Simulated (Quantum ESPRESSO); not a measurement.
**NaMgF3 (Neighborite): modes at Γ and the response to a field**

Symmetry: Pm-3m, No. 221, cubic system. The conventional cell has a = 3.830 Å, b = 3.830 Å, c = 3.830 Å, α = 90.00°, β = 90.00°, γ = 90.00°. Nearest to Na lie 12 F at 2.71 Å. Nearest to Mg lie 6 F at 1.91 Å. Nearest to F lie 2 Mg at 1.91 Å and 4 Na at 2.71 Å. Farther neighbours and most contacts between anions are not listed.

```
method                                                                 : DFT LDA, scalar-relativistic, plane waves, PseudoDojo norm-conserving pseudopotentials
program                                                                : Quantum ESPRESSO 7.5
settings of one run                                                    : cutoff 97 Ry, 8×8×8 k-mesh, fixed occupations, response threshold 1.00e-18, field response on, q point (0, 0, 0)
notes                                                                  : The database entry behind the starting cell lists a temperature of 1273 K. These are harmonic frequencies at zero temperature: anharmonic shifts and linewidths and thermal expansion are left out.
space group after relaxation                                           : Pm-3m
volume per atom                                                        : 11.2 Å³
gap on the k-mesh                                                      : 6.09 eV
highest optical zone-centre mode (no LO-TO term)                       : 592.4 cm⁻¹
lowest optical zone-centre mode                                        : -64.7 cm⁻¹
highest mode moved by the LO-TO term                                   : 671.5 cm⁻¹
mean high-frequency dielectric constant                                : 1.98
largest Born charge in size (third of the trace)                       : 1.90 e
imaginary optical modes at the zone centre (no q mesh in this session) : yes
```

At the LDA level the optical modes of NaMgF3 (Neighborite) at the zone centre (no LO-TO term) run from 65i to 592 cm⁻¹, so the structure is a saddle point, with 3 modes beyond 10i cm⁻¹ there. Along the directions run, the highest mode that the macroscopic field moves lies at 672 cm⁻¹.

Measured cost of this study's runs, whether or not they are used above (LDA, NaMgF3, 5 atoms), on shared hosts:

| program | run | k-mesh | cutoff | hardware | runs | wall time |
| --- | --- | --- | --- | --- | --- | --- |
| Quantum ESPRESSO's pw.x | SCF | 6×6×6 | 97 Ry | 4 MPI ranks of Intel Xeon at 2.70GHz | 1 | 14 s |
| Quantum ESPRESSO's pw.x | cell relaxation | 6×6×6 | 116 Ry | 4 MPI ranks of Intel Xeon at 2.70GHz | 1 | 1.9 min |
| Quantum ESPRESSO's pw.x | SCF | 8×8×8 | 97 Ry | 4 MPI ranks of Intel Xeon at 2.70GHz | 1 | 28 s |
| Quantum ESPRESSO's ph.x | phonons by linear response | 8×8×8 | 97 Ry | 4 MPI ranks of Intel Xeon at 2.70GHz | 1 | 18 min |
| Quantum ESPRESSO's dynmat.x | zone-centre modes, IR and Raman | 8×8×8 | 97 Ry | 1 thread of Intel Xeon at 2.70GHz | 3 | 0.7 to 0.76 s each |
| Quantum ESPRESSO's dynmat.x | zone-centre modes, IR and Raman (altered settings) | 8×8×8 | 97 Ry | 1 thread of Intel Xeon at 2.70GHz | 1 | 0.7 s |

Each time is that of one step. Some steps read the files of earlier runs, which need not all be listed here.

[Host names and launcher messages were left out of these logs when they were recorded.]

[Logs are printed without paths, hosts, clocks, repeated set-up lines and the standing remarks that a program may print on its own settings, such as how far it seeks lower states.]

[Hosts, paths, dates, database ids (printed as entryN), source tags and the programs' standing remarks are cut or masked in the printed files.]
